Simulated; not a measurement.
# F_H (+1) in a 72-atom cell of BaH2 (Pnma), part 2 of 2

One charge state (+1) of a substitutional impurity in BaH2 (Pnma), run in a cell of 72 host atoms with 1 H taken out and 1 F put in.

Plane-wave PAW DFT, PBEsol; relaxation and single points of a defect supercell at fixed charge in a uniform background.

So far: Set-up; Relaxing the atoms, PBEsol.

### 3. Levels and charges at this geometry

Level of this step: plane-wave PAW DFT, PBEsol; single point of a charged defect supercell on the structure relaxed with PBEsol.

This run also reports how far each state near the gap is spread, and the spin density at the nuclei.

qp1_M1.point/input.yaml reads:

```yaml
crystal:
  checkpoint: "../qp1_M1.relax.run"
  host: checkpoint
total_charge: 1
basis:
  ecutwfc: 420
  xc_grid: 2
hamiltonian:
  xc: pbesol
kpoints:
  mp_grid: { grid: [1, 1, 1], shift: [0.25, 0.25, 0.25] }
magnetization:
  spin_polarized: true
  initial_magnetization: 1
  spin_locking: { lock_magnetization: hard }
scf:
  occupations: { method: fixed }
  max_iter: 60
output:
  forces: true
  eigenvalues: true
  charged_corrections:
    epsilon: [4.57, 4.49, 4.71]
    static_epsilon: [10.33, 10.22, 11.39]
    defect_position: [0.427458, 0.583333, 0.57157]
  eigenstates: { localisation: true }
  populations: true
  efg: {}
checkpoint:
  read: "../qp1_M1.relax.run"
  write: "../qp1_M1.point.run"
  compress: false
  write_wavefunctions: false
  write_every: 100000
```

Started as:

```
$ dft run input.yaml --threads 4 --pin off --max-ram 6594MiB --backend cpu --events-out ev --progress --plain --runs-dir out
```

Numbers of over 12 decimals in the logs are rounded to 6 here.

The program printed:

```text
[...]
crystal.checkpoint: the structure is that of <dir>, a `relax` run, at its step 6: its result, under pbesol at a charge of 1 e; 72 atoms read, 0 with a starting moment; crystal.structure_sha256 for this input is
Ba: output.efg is read without spin–orbit coupling, which moves field gradients at and beside such atoms by some per cent and up to a factor of two; PAW files take it under magnetization.noncollinear and magnetization.spin_orbit
[...]
Crystal: 72 atoms, lattice volume = 1263.394 Å³
Basis set: ecut = 420 eV, 24681 PW (Γ), exchange–correlation on 180×180×108 points (8 copies of the dense FFT grid, shifted against one another)
Bands: 219, of which v1, the nominal top of the filled ones, is band 147 counted from 1 (146 counted from 0)
Symmetry: 1 space group operations
[...]
k-points: 1
[...]
Stability of the state it starts from, as read at its close in the collinear treatment: not read negative (Ritz values of 1 − χ₀K, real part plus size of imaginary part, from 0.94 to 1.2, by its mixing steps under no symmetry); [...]
Starting moments: Σ|m| = 1 μB on 72 of 72 sites; this step starts from the density that it was given
[...]
SCF iter   1: F=—  HF=-142284.146600 eV  |F-HF|=—  |Δ(HF+E_count)|=         —  Δρ=1.78e-7 (↑1.46e-7 ↓1.78e-7)  dr2=1.93e-9  dr2_m=5.73e-11  M=1.000 μB ∫|m|=1.058 μB  β_m=0.30  ethr=2.06e-12  ⟨swp⟩=3.5  Hψ=1023  notcnv=0
[...]
SCF iter   2: F=-142284.146600 eV  HF=-142284.146600 eV  |F-HF|=1.46e-10  |Δ(HF+E_count)|=  2.91e-11  Δρ=1.01e-7 (↑8.84e-8 ↓1.01e-7)  dr2=5.89e-10  dr2_m=2.27e-11  M=1.000 μB ∫|m|=1.058 μB  ethr=1.00e-12  ⟨swp⟩=2.0  Hψ=598  notcnv=0
SCF 1 converged in 2 iterations: F = -142284.146600 eV  dr2 = 5.89e-10
[...]
SCF converged after 2 iterations
[...]
Magnetization: 1.0000 μB (147.0000 up, 146.0000 down)
Absolute magnetization: 1.0583 μB (∫|ρ↑−ρ↓|, with the PAW one-centre terms)
[...]
Per-site moments (μB) at R_I (Å): [(0.00171496, 1.053171), (0.00278158, 1.050067), (0.00278803, 1.052445), [... 69 left out ...]
Free energy (F): -142284.146600 eV
[...]
Internal energy: -142284.146600 eV  (E = F + TS)
E sigma→0 (E₀):  -142284.146600 eV
Fermi energy:    5.108400 (↑ 5.108400, ↓ 5.074116) eV
[...]
--- Forces (eV/Å), atoms counted from 1 ---
  atom   1  Ba    -0.00715212    -0.00003991     0.00614655
  atom   2  Ba    -0.00907592    -0.00002624     0.00005187
  [... 10 atoms left out ...]
  atom  13  Ba    -0.00315727     0.00225673     0.01097721
  [... 2 atoms left out ...]
  atom  16  Ba    -0.01284767     0.00271024    -0.00829335
  [... 3 atoms left out ...]
  atom  20  H      0.00039574    -0.00245825    -0.00130870
  [... 2 atoms left out ...]
  atom  23  F     -0.00058593     0.00102414     0.00272341
  [... 1 atom left out ...]
  atom  25  Ba    -0.00330371    -0.00059732     0.01494268
  [... 24 atoms left out ...]
  atom  50  Ba    -0.00228402     0.00323283    -0.01498328
  [... 4 atoms left out ...]
  atom  55  H      0.00023722     0.00513867    -0.00326189
  [... 4 atoms left out ...]
  atom  60  H      0.00061129    -0.00218142    -0.00191484
  [... 6 atoms left out ...]
  atom  67  H      0.00133872    -0.00454699    -0.00221004
  [... 4 atoms left out ...]
  atom  72  H     -0.00153764     0.00208335    -0.00283184
  max |Σ_I F_I| component: 7.06e-6 eV/Å
--- PAW observables at the nuclei: V_zz in 10²¹ V/m², potentials from the cell's mean, atoms counted from 1 ---
  [... 24 lines on atoms farther from the defect left out ...]
  atom  13  Ba V_zz =    +8.268758   η = 0.4202   by run symmetry: allowed
            electrostatic potential = -9621.641821 V   contact ρ = 2062642.412459 e/Å³   contact ρ_s (e/Å³): all electrons -0.042245, valence -0.045091
  [... 4 lines on atoms farther from the defect left out ...]
  atom  16  Ba V_zz =    +5.986329   η = 0.5956   by run symmetry: allowed
[...]
atom  20  H  V_zz =    -0.023604   η = 0.2352   by run symmetry: allowed
[...]
atom  23  F  V_zz =    +0.779301   η = 0.8590   by run symmetry: allowed
[...]
atom  25  Ba V_zz =    +8.177439   η = 0.4021   by run symmetry: allowed
[...]
atom  50  Ba V_zz =    +5.672345   η = 0.7943   by run symmetry: allowed
[...]
atom  55  H  V_zz =    -0.026538   η = 0.5435   by run symmetry: allowed
[...]
atom  60  H  V_zz =    +0.063311   η = 0.7217   by run symmetry: allowed
[...]
atom  67  H  V_zz =    -0.026195   η = 0.5510   by run symmetry: allowed
[...]
atom  72  H  V_zz =    +0.063752   η = 0.7620   by run symmetry: allowed
[...]
F Makov-Payne    = n/a  (the rows are of the electrons' constant alone; dft place-levels tells what screens the charge)
[...]
--- Band table (eV) ---
[...]
--- Löwdin populations: 72 sites ---
  site symbol       q [e]    m [muB]
     0     Ba      8.4653     0.0004
     1     Ba      8.4651    -0.0008
  [... 10 atoms left out ...]
    12     Ba      8.4308     0.0009
  [... 2 atoms left out ...]
    15     Ba      8.4350     0.0007
  [... 3 atoms left out ...]
    19      H      1.6139     0.0067
  [... 2 atoms left out ...]
    22      F      7.7730     0.0003
  [... 1 atom left out ...]
    24     Ba      8.4312     0.0013
  [... 24 atoms left out ...]
    49     Ba      8.4328     0.0012
  [... 4 atoms left out ...]
    54      H      1.6107     0.0099
  [... 4 atoms left out ...]
    59      H      1.6510     0.0089
  [... 6 atoms left out ...]
    66      H      1.6104     0.0112
  [... 4 atoms left out ...]
    71      H      1.6505     0.0097
  spilling = 0.020215 (of n_electrons = 293.000000)
```

Wall time 27 s (4 threads of AMD EPYC 7R43, shared host); peak memory 2.9 GiB.

States next to the filling edge at the first k-point, on the run's own zero (eigenstates.tsv). The participation number counts the atoms that a state is spread over, of 72; bands count from 0.

| spin | band | energy (eV) | occupation | participation | largest share on | share |
| --- | --- | --- | --- | --- | --- | --- |
| down | 140 | 4.710 | 1.00 | 41.5 | H57 | 0.06 |
| down | 141 | 4.721 | 1.00 | 41.9 | H45 | 0.06 |
| down | 142 | 4.735 | 1.00 | 49.4 | H30 | 0.04 |
| down | 143 | 4.870 | 1.00 | 35.8 | H55 | 0.05 |
| down | 144 | 4.942 | 1.00 | 37.7 | H20 | 0.05 |
| down | 145 | 5.074 | 1.00 | 45.9 | H41 | 0.05 |
| down | 146 | 5.179 | 0.00 | 45.1 | H56 | 0.04 |
| down | 147 | 8.116 | 0.00 | 67.8 | Ba2 | 0.02 |
| down | 148 | 8.156 | 0.00 | 67.7 | Ba37 | 0.02 |
| down | 149 | 8.324 | 0.00 | 64.8 | Ba52 | 0.03 |
| down | 150 | 8.356 | 0.00 | 58.2 | Ba27 | 0.03 |
| up | 141 | 4.683 | 1.00 | 40.2 | H30 | 0.05 |
| up | 142 | 4.695 | 1.00 | 34.0 | H60 | 0.06 |
| up | 143 | 4.821 | 1.00 | 35.1 | H55 | 0.05 |
| up | 144 | 4.896 | 1.00 | 38.1 | H20 | 0.05 |
| up | 145 | 5.040 | 1.00 | 43.8 | H41 | 0.05 |
| up | 146 | 5.108 | 1.00 | 51.7 | H56 | 0.03 |
| up | 147 | 8.108 | 0.00 | 67.8 | Ba2 | 0.02 |
| up | 148 | 8.149 | 0.00 | 67.7 | Ba37 | 0.02 |
| up | 149 | 8.316 | 0.00 | 64.2 | Ba52 | 0.03 |
| up | 150 | 8.347 | 0.00 | 57.2 | Ba27 | 0.03 |
| up | 151 | 8.360 | 0.00 | 59.0 | H57 | 0.03 |

Under PBEsol at one point at (¼, ¼, ¼), the highest filled state is spin up, spread over 52 of 72 atoms, and the lowest empty one, 0.07 eV above it, is spin down, spread over 45 of 72 atoms.

Löwdin populations of the atoms near the centre, and their excess over far atoms of the same element, which can also hold differences between inequivalent host sites (the log counts sites from 0):

| atom | distance from the centre (Å) | electrons | excess |
| --- | --- | --- | --- |
| F23 | 0.02 | 7.773 | - |
| Ba16 | 2.55 | 8.435 | -0.030 |
| Ba25 | 2.57 | 8.431 | -0.034 |
| Ba13 | 2.57 | 8.431 | -0.034 |
| Ba50 | 2.62 | 8.433 | -0.032 |
| H67 | 3.06 | 1.610 | -0.011 |
| H55 | 3.07 | 1.611 | -0.011 |
| H72 | 3.08 | 1.650 | 0.029 |

The atoms' spheres hold 0.90 of the 1 μB, none over 0.04 μB.

Contact couplings A = (2/3) μ0 ge μB gN μN ρs / (2S h), for each element's most abundant magnetic isotope:

| atom | isotope | distance from the centre (Å) | contact spin density (e/Å³) | A (MHz) |
| --- | --- | --- | --- | --- |
| H56 | 1H | 6.45 | 0.0835 | 55.3 |
| H68 | 1H | 7.65 | 0.0816 | 54.1 |
| H44 | 1H | 7.65 | 0.0811 | 53.7 |
| H59 | 1H | 6.64 | 0.0807 | 53.4 |
| H12 | 1H | 7.80 | 0.0792 | 52.4 |
| H71 | 1H | 7.80 | 0.0788 | 52.2 |
| H47 | 1H | 7.80 | 0.0780 | 51.7 |
| H24 | 1H | 5.20 | 0.0778 | 51.5 |
| H36 | 1H | 5.21 | 0.0774 | 51.3 |
| H5 | 1H | 6.60 | 0.0770 | 51.0 |

From the caveats of place-levels on the PBEsol run of this state at one point at (¼, ¼, ¼), each cut to its opening words:

- charge +1 (1 μB): how wide its charge is, is not read beside other atoms or cores, and a band state would take no correction
- charge +1 (1 μB): a band-filling correction moves a carrier to the host's band edge, which changes its energy by -0.178 eV
- charge +1 (1 μB): its alignment with the host at atomic sites is doubtful: the mean over the far sites moves by +0.1223 eV from their farther parts to their nearer, more than [...]
- charge +1 (1 μB): its displacements don't fall off away from the defect: farther atoms stand 0.063 Å off the host's places

### 4. What came out

```json
{
  "charge": "+1",
  "total moment": "1.00 μB, locked in the input",
  "energy gained in the first finished relaxation of this state as set up": "1.21 eV, from the randomly displaced start",
  "largest displacement from the ideal sites": "0.12 Å",
  "neighbours of F23": "Ba 2.56, Ba 2.57, Ba 2.57, Ba 2.61, H 3.06, H 3.06, H 3.07, H 3.07, H 3.12 Å",
  "move of F23 off its site": "0.01 Å",
  "highest filled state at the first k-point": "spin up, spread over 52 of 72 atoms",
  "lowest empty state at the first k-point": "0.07 eV above it, spin down, spread over 45 of 72 atoms"
}
```

In words: At charge +1 the cell relaxes by 1.21 eV from its start (a figure that depends in part on that start) in its first finished relaxation; after the last one (PBEsol) atoms stand up to 0.12 Å from the ideal sites; at the first k-point the highest filled state is spread over 52 of 72 atoms and the lowest empty one lies 0.07 eV above it. place-levels (PBEsol) holds charge +1 at 1 μB, and puts (+1/0) at -0.06 eV (with band filling) above the valence top, with a gap of 2.50 eV. The energy fell by 1.207 eV from the randomly displaced start; against the sites as typed, H19 ends farthest off, by 0.12 Å, once the mean shift is taken out. Under PBEsol at one point at (¼, ¼, ¼), the place-levels run that reads this state adds a band-filling term of -0.18 eV, which it does where it finds carriers beyond a band edge of the host. Under PBEsol the spin or a carrier reads as spread out; as far as it is, those hyperfine couplings shrink as the cell grows and aren't those of a centre alone. Keep in mind: one k-point off the zone centre stands for the whole zone; the images are only 7.7 Å apart; PBEsol makes the gap too small and tends to spread out bound carriers; spin–orbit coupling, which can matter with heavy atoms, is left out.

[Logs are printed without paths, hosts, clocks, repeated set-up lines and the standing remarks that a program may print on its own settings, such as how far it seeks lower states.]

[Hosts, paths, dates, database ids (printed as entryN), source tags and the programs' standing remarks are cut or masked in the printed files.]

[A defect's name tells the site on which it was built; relaxed atoms can leave that site.]

[For some hosts the program warned that the k-mesh of the response run may be too coarse for force constants and the static dielectric constant; such warnings are not shown here.]
